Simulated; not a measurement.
# Ba2PF (model structure): convergence and level of theory in optics

Settings are changed, step by step, from a base run on Ba2PF (model structure). The structure is a model built here, which may or may not match a known phase. It was built so: All Cl replaced by F and N replaced by P in the R-3m structure of Ba2NCl.

Program: an electronic-structure code. Level of theory: DFT, PBE, plane-wave PAW, default files, scalar-relativistic, independent-particle optical response without local fields. Results are calculated unless marked as measured.

## 1. Set-up

Symmetry: R-3m, No. 166, trigonal system. The conventional cell has a = 4.077 Å, b = 4.077 Å, c = 22.636 Å, α = 90.00°, β = 90.00°, γ = 120.00°. Nearest to Ba lie 3 P at 2.77 Å and 3 F at 3.30 Å. P has 6 Ba at 2.77 Å nearest. Nearest to F lie 6 Ba at 3.30 Å. All Cl replaced by F and N replaced by P in the R-3m structure of Ba2NCl. Farther neighbours and most contacts between anions are not listed.

## 2. Relaxation

The structure was built or cut out here, so it is relaxed before any spectrum is computed.

This step: DFT, PBE, plane-wave PAW, default files, scalar-relativistic, relaxation.

input.yaml

```yaml
crystal:
  lattice:
    - [2.03837759, 1.17685785, 7.54520794]
    - [-2.03837759, 1.17685785, 7.54520794]
    - [0.0, -2.3537157, 7.54520794]
  atoms:
    - { symbol: Ba, position: [0.76854418, 0.76854418, 0.76854418] }
    - { symbol: Ba, position: [0.23145582, 0.23145582, 0.23145582] }
    - { symbol: P, position: [0.5, 0.5, 0.5] }
    - { symbol: F, position: [0.0, 0.0, 0.0] }
kpoints:
  mp_grid: { grid: [7, 7, 7] }
scf:
  occupations: { method: fermi_dirac, width: 0.05 }
hamiltonian:
  xc: pbe
  pseudopotentials: { kind: paw }
output:
  forces: true
  stress: true
relax:
  f_tol: 0.02
  max_steps: 50
  cell: {}
```

Command:

```sh
$ dft run input.yaml --threads 4 --pin off --max-ram 8192MiB --backend cpu --events-out ev --progress --plain --runs-dir out
```

Numbers of over 12 decimals in the logs are rounded to 6 here.

Log:

```text
[...]
cell:  # Å, volume = 119.8387 Å³
    - [2.255601, 1.302272, 6.799576]
    - [-2.255601, 1.302272, 6.799576]
    - [4.325127979075687e-18, -2.604544, 6.799576]
  atoms:
    - { symbol: Ba, position: [0.748134, 0.748134, 0.748134] }
    - { symbol: Ba, position: [0.251866, 0.251866, 0.251866] }
    - { symbol: P, position: [0.500000, 0.500000, 0.500000] }
    - { symbol: F, position: [3.2810162161131484e-19, 3.2810162161131494e-19, 3.281016216113149e-19] }
[key lines of the parts left out:]
SCF converged after 6 iterations
Free energy (F): -13468.427921 eV
Fermi energy:    7.512923 eV
P = ⅓ Tr σ = 0.0032 GPa (0.032 kbar)
```

The job ended after 14 s (4 threads of Intel Xeon Platinum 8375C at 2.90GHz (Ice Lake), shared host; peak memory 0.56 GiB; 49 s of CPU time).

Step by step:

```tsv
step	energy less that of the first step (eV)	largest force component (eV/Å)	pressure (GPa)	volume (Å³)
1	0.0000	5.1596	17.64	108.60
2	-1.8774	2.0818	6.73	114.87
3	-2.4607	0.7080	2.13	118.70
4	-2.5860	0.3187	0.35	120.10
5	-2.6021	0.0379	-0.17	119.63
6	-2.6043	0.0012	-0.09	118.80
7	-2.6046	0.0019	-0.01	118.44
8*	-2.6454	0.0033	0.49	118.44
9	-2.6497	0.0208	0.12	119.53
10	-2.6496	0.0008	0.00	119.84
11*	-2.6508	0.0009	0.00	119.84
```

Relaxation steps marked * repeat the geometry before them on a plane-wave basis chosen anew for their cell, so energy and pressure can jump there.

The run keeps the 12 symmetry operations that it works with, so distortions that break them were not tested.

```tsv
conventional cell, symmetrised	before	after	change
a (Å)	4.077	4.511	+10.7 %
b (Å)	4.077	4.511	+10.7 %
c (Å)	22.636	20.399	-9.9 %
volume (Å³/atom)	27.15	29.96	+10.3 %
```

The atoms that moved most (Å, as changes of fractional coordinates times the final cell):

```tsv
atom	dx	dy	dz	length
Ba1	0.000	0.000	-0.416	0.416
Ba2	0.000	0.000	0.416	0.416
```

The relaxed structure:

```cif
data_structure
_symmetry_space_group_name_H-M 'P 1'
_symmetry_Int_Tables_number 1
_cell_length_a 7.2813
_cell_length_b 7.2813
_cell_length_c 7.2813
_cell_angle_alpha 36.092
_cell_angle_beta 36.092
_cell_angle_gamma 36.092
_cell_volume 119.84
loop_
_atom_site_label
_atom_site_type_symbol
_atom_site_fract_x
_atom_site_fract_y
_atom_site_fract_z
_atom_site_occupancy
Ba1 Ba 0.74813 0.74813 0.74813 1
Ba2 Ba 0.25187 0.25187 0.25187 1
P3 P 0.50000 0.50000 0.50000 1
F4 F 0.00000 0.00000 0.00000 1
```

The relaxation ends with a largest force component of 9.1e-4 eV/Å and a pressure of 0.00 GPa.

## 3. Spectrum

With the density converged, the vertical transitions are summed over the zone.

This step: DFT, PBE, plane-wave PAW, default files, scalar-relativistic, independent-particle optical response without local fields.

input.yaml

```yaml
crystal:
  lattice:
    - [2.2556008842, 1.3022717777, 6.7995755141]
    - [-2.2556008842, 1.3022717777, 6.7995755141]
    - [0.0, -2.6045435553, 6.7995755141]
  atoms:
    - { symbol: Ba, position: [0.7481342313, 0.7481342313, 0.7481342313] }
    - { symbol: Ba, position: [0.2518657687, 0.2518657687, 0.2518657687] }
    - { symbol: P, position: [0.5, 0.5, 0.5] }
    - { symbol: F, position: [0.0, 0.0, 0.0] }
kpoints:
  mp_grid: { grid: [6, 6, 6] }
scf:
  occupations: { method: fixed }
hamiltonian:
  xc: pbe
  pseudopotentials: { kind: paw }
output:
  optics:
    e_range: [0, 22]
    de: 0.05
    sigma: 0.1
    nscf_kmesh: { grid: [8, 8, 8] }
    bands: { spectra_wanted_up_to: 22 }
```

Log:

```text
[...]
Crystal: 4 atoms, lattice volume = 119.839 Å³
Basis set: ecut = 420 eV, 2345 PW (Γ), FFT grids on a1−a3, a2−a3, a3
Bands: 20, of which v1, the nominal top of the filled ones, is band 16 counted from 1 (15 counted from 0)
[...]
k-points: 32 of 216
[...]
SCF 1 converged in 11 iterations: F = -13468.427680 eV  dr2 = 1.95e-12
[...]
SCF converged after 11 iterations
Free energy (F): -13468.427680 eV
[...]
Fermi energy:    6.861037 eV
[...]
(head of the table of spectra)
# eps_inf(xx yy zz) = 7.003873 7.003873 7.175241
# eps_inf_bands = all
# eps_inf_summed_bands(xx yy zz) = 6.974958 6.974958 7.146504
# eps_inf_completed(xx yy zz) = 7.003873 7.003873 7.175241
# k_sum = mesh_cells
# eps2_relative_error = 0.0017
# eps_inf_relative_error = 0.0037
# f_sum_n_eff(xx yy zz) = 26.177520 26.177520 26.220356 of n_electrons = 32.000000
# f_sum_n_eff_momentum_only(xx yy zz) = 24.281553 24.281553 24.244579
# n_bands = 70
# n_bands_set_by = photon_energy
# valid_up_to_ev = 22.556603
# evaluated_top_ev = 52.400000
# all_electron_strengths = true
# band_completion = completed
# lanczos_steps = 13
# wanted_up_to_ev = 22.000000
# change_inside_cells = 0.0004 (estimated)
```

Wall time 37 s (4 threads); peak memory 1.9 GiB.

This step gave:

```
electronic dielectric constant ε∞, mean over x, y and z (by symmetry where fewer were run)                                                          : 7.061
absorption onset, first axis (α over 10⁴ cm⁻¹, or the direct gap if that lies higher)                                                               : 1.183 eV
main peak of Im epsilon, first axis                                                                                                                 : 5.120 eV
photocurrent from vertical transitions in a film 500 nm thick on a perfect mirror (two passes), AM1.5G, no front reflection, all carriers collected : 40.55 mA/cm²
least direct gap on the mesh                                                                                                                        : 1.183 eV
bands summed                                                                                                                                        : 70
spectra valid up to                                                                                                                                 : 22.56 eV
program's estimate of the k-sum error in Im epsilon                                                                                                 : 0.17 %
electrons in the f-sum                                                                                                                              : 26.18
```

The Im ε has structure finer than the step of the table below, so its rows give means over 0.5 eV, whole bins alone (the curve runs from 0 to 22 eV). Peaks (eV: height): E ∥ x or y 2.45: 5.34, 3.65: 5.70, 5.10: 6.09, 16.60: 2.75; E ∥ z 3.20: 12.1, 4.75: 6.48, 6.50: 5.66, 15.65: 3.09.

The Im ε by photon energy; means over each step:

```tsv
photon energy (eV)	E ∥ x or y	E ∥ z
0.5	0	0
1.0	0.279	0.00639
1.5	3.03	1.10
2.0	3.66	2.44
2.5	4.71	7.05
3.0	4.05	9.55
3.5	5.49	8.80
4.0	4.97	4.69
4.5	5.37	5.54
5.0	5.80	4.91
5.5	5.30	3.15
6.0	5.40	3.86
6.5	4.99	4.74
7.0	3.30	2.71
7.5	2.13	2.15
8.0	1.79	1.38
8.5	1.25	1.12
9.0	1.33	1.08
9.5	0.921	0.981
10.0	0.978	1.07
10.5	1.03	0.985
11.0	0.695	0.776
11.5	0.925	0.891
12.0	1.02	1.02
12.5	0.711	0.749
13.0	0.590	0.549
13.5	0.786	0.826
14.0	1.35	1.46
14.5	1.83	2.02
15.0	1.44	2.11
15.5	2.00	2.80
16.0	1.84	2.31
16.5	2.51	2.20
17.0	2.26	1.93
17.5	1.80	1.54
18.0	2.17	1.85
18.5	2.26	1.81
19.0	1.68	1.67
19.5	1.49	1.41
20.0	1.08	0.881
20.5	1.04	0.868
21.0	0.848	0.986
21.5	0.567	0.704
```

## 4. Sum at the mesh points, 8×8×8

Without k·p interpolation the sum runs over the mesh points alone, as most programs do it; it is cheaper and noisier.

Edit input.yaml of step 3 so:

```diff
@@ -23,2 +23,3 @@
     nscf_kmesh: { grid: [8, 8, 8] }
+    kdotp_interpolation: "off"
     bands: { spectra_wanted_up_to: 22 }
```

Log:

```text
[...]
Crystal: 4 atoms, lattice volume = 119.839 Å³
Basis set: ecut = 420 eV, 2345 PW (Γ), FFT grids on a1−a3, a2−a3, a3
Bands: 20, of which v1, the nominal top of the filled ones, is band 16 counted from 1 (15 counted from 0)
[...]
k-points: 32 of 216
[...]
SCF 1 converged in 11 iterations: F = -13468.427680 eV  dr2 = 1.95e-12
[...]
SCF converged after 11 iterations
Free energy (F): -13468.427680 eV
[...]
Fermi energy:    6.861037 eV
[...]
(head of the table of spectra)
# eps_inf(xx yy zz) = 7.035838 7.035838 7.173187
# eps_inf_bands = all
# eps_inf_summed_bands(xx yy zz) = 7.006923 7.006923 7.144449
# eps_inf_completed(xx yy zz) = 7.035838 7.035838 7.173187
# k_sum = mesh_points (output.optics.kdotp_interpolation: off)
# eps_inf_relative_error = 0.0076
# f_sum_n_eff(xx yy zz) = 26.176911 26.176911 26.219877 of n_electrons = 32.000000
# f_sum_n_eff_momentum_only(xx yy zz) = 24.285610 24.285610 24.246024
# n_bands = 70
# n_bands_set_by = photon_energy
# valid_up_to_ev = 22.739870
# evaluated_top_ev = 52.250000
# all_electron_strengths = true
# band_completion = completed
# lanczos_steps = 13
# wanted_up_to_ev = 22.000000
```

Wall time 11 s (4 threads); peak memory 0.81 GiB; 42 s of CPU time.

Numbers from this step:

```
electronic dielectric constant ε∞, mean over x, y and z (by symmetry where fewer were run) : 7.082
spectra valid up to                                                                        : 22.74 eV
```

The sum runs over mesh points 0.20 Å⁻¹ apart with no interpolation, so peaks are partly noise of the mesh and static values carry its error.

The Im ε, E ∥ x or y has structure finer than the step of the table below, so its rows give means over 0.5 eV, whole bins alone (the curve runs from 0 to 22 eV). Peaks (eV: height): base run 2.45: 5.34, 3.65: 5.70, 5.10: 6.09, 16.60: 2.75; sum at the mesh points, 8×8×8 1.80: 4.72, 2.45: 5.57, 3.30: 5.99, 3.65: 5.87, 5.05: 6.09, 5.60: 5.68, 6.10: 5.88.

The runs together, line E ∥ x or y. Im ε, E ∥ x or y against photon energy; means over each step:

```tsv
photon energy (eV)	base run	sum at the mesh points, 8×8×8
0.5	0	0
1.0	0.279	0.442
1.5	3.03	2.75
2.0	3.66	3.82
2.5	4.71	4.87
3.0	4.05	3.99
3.5	5.49	5.50
4.0	4.97	4.83
4.5	5.37	5.47
5.0	5.80	5.83
5.5	5.30	5.31
6.0	5.40	5.35
6.5	4.99	4.98
7.0	3.30	3.44
7.5	2.13	1.97
8.0	1.79	1.83
8.5	1.25	1.28
9.0	1.33	1.32
9.5	0.921	0.885
10.0	0.978	1.02
10.5	1.03	1.02
11.0	0.695	0.692
11.5	0.925	0.933
12.0	1.02	0.994
12.5	0.711	0.721
13.0	0.590	0.604
13.5	0.786	0.752
14.0	1.35	1.36
14.5	1.83	1.84
15.0	1.44	1.43
15.5	2.00	1.99
16.0	1.84	1.81
16.5	2.51	2.58
17.0	2.26	2.22
17.5	1.80	1.83
18.0	2.17	2.12
18.5	2.26	2.25
19.0	1.68	1.75
19.5	1.49	1.45
20.0	1.08	1.07
20.5	1.04	1.07
21.0	0.848	0.828
21.5	0.567	0.569
```

ε∞ goes from 7.06 to 7.08 and the least direct gap stays at 1.18 eV, in 31 % of the base run's time.

## 5. Norm-conserving files

The geometry of step 3 again, with the potentials and the cutoff changed.

Another family of potentials for the same physics.

This step: DFT, PBE, plane waves, norm-conserving files, scalar-relativistic, independent-particle optical response without local fields.

Edit input.yaml of step 4 so:

```diff
@@ -16,3 +16,3 @@
   xc: pbe
-  pseudopotentials: { kind: paw }
+  pseudopotentials: { kind: nc }
 output:
@@ -23,3 +23,2 @@
     nscf_kmesh: { grid: [8, 8, 8] }
-    kdotp_interpolation: "off"
     bands: { spectra_wanted_up_to: 22 }
```

The cutoff isn't typed and follows the default for these files.

Log:

```text
[...]
Crystal: 4 atoms, lattice volume = 119.839 Å³
Basis set: ecut = 1320 eV, 13085 PW (Γ), FFT grids on a1−a3, a2−a3, a3
Bands: 20, of which v1, the nominal top of the filled ones, is band 16 counted from 1 (15 counted from 0)
[...]
k-points: 32 of 216
[...]
SCF 1 converged in 13 iterations: F = -2400.394259 eV  dr2 = 9.36e-9
[...]
SCF converged after 13 iterations
Free energy (F): -2400.394259 eV
[...]
Fermi energy:    6.908138 eV
[...]
(head of the table of spectra)
# eps_inf(xx yy zz) = 7.017320 7.017320 7.194793
# eps_inf_bands = all
# eps_inf_summed_bands(xx yy zz) = 6.989457 6.989457 7.167101
# eps_inf_completed(xx yy zz) = 7.017320 7.017320 7.194793
# k_sum = mesh_cells
# eps2_relative_error = 0.0015
# eps_inf_relative_error = 0.0037
# f_sum_n_eff(xx yy zz) = 26.688312 26.688312 26.738305 of n_electrons = 32.000000
# f_sum_n_eff_momentum_only(xx yy zz) = 25.324450 25.324450 25.299319
# n_bands = 70
# n_bands_set_by = photon_energy
# valid_up_to_ev = 22.568543
# evaluated_top_ev = 52.400000
# band_completion = completed
# lanczos_steps = 22
# wanted_up_to_ev = 22.000000
# change_inside_cells = 0.0003 (estimated)
```

The job ended after 1.9 min (4 threads; peak memory 3.8 GiB; 7.4 min of CPU time).

Read-outs, printed or worked out from the files:

```
electronic dielectric constant ε∞, mean over x, y and z (by symmetry where fewer were run)                                                          : 7.076
absorption onset, first axis (α over 10⁴ cm⁻¹, or the direct gap if that lies higher)                                                               : 1.184 eV
main peak of Im epsilon, first axis                                                                                                                 : 5.122 eV
photocurrent from vertical transitions in a film 500 nm thick on a perfect mirror (two passes), AM1.5G, no front reflection, all carriers collected : 40.48 mA/cm²
least direct gap on the mesh                                                                                                                        : 1.184 eV
spectra valid up to                                                                                                                                 : 22.57 eV
program's estimate of the k-sum error in Im epsilon                                                                                                 : 0.15 %
electrons in the f-sum                                                                                                                              : 26.69
```

[end of part 1 of 2]

[Logs are printed without paths, hosts, clocks, repeated set-up lines and the standing remarks that a program may print on its own settings, such as how far it seeks lower states.]

[Hosts, paths, dates, database ids (printed as entryN), source tags and the programs' standing remarks are cut or masked in the printed files.]
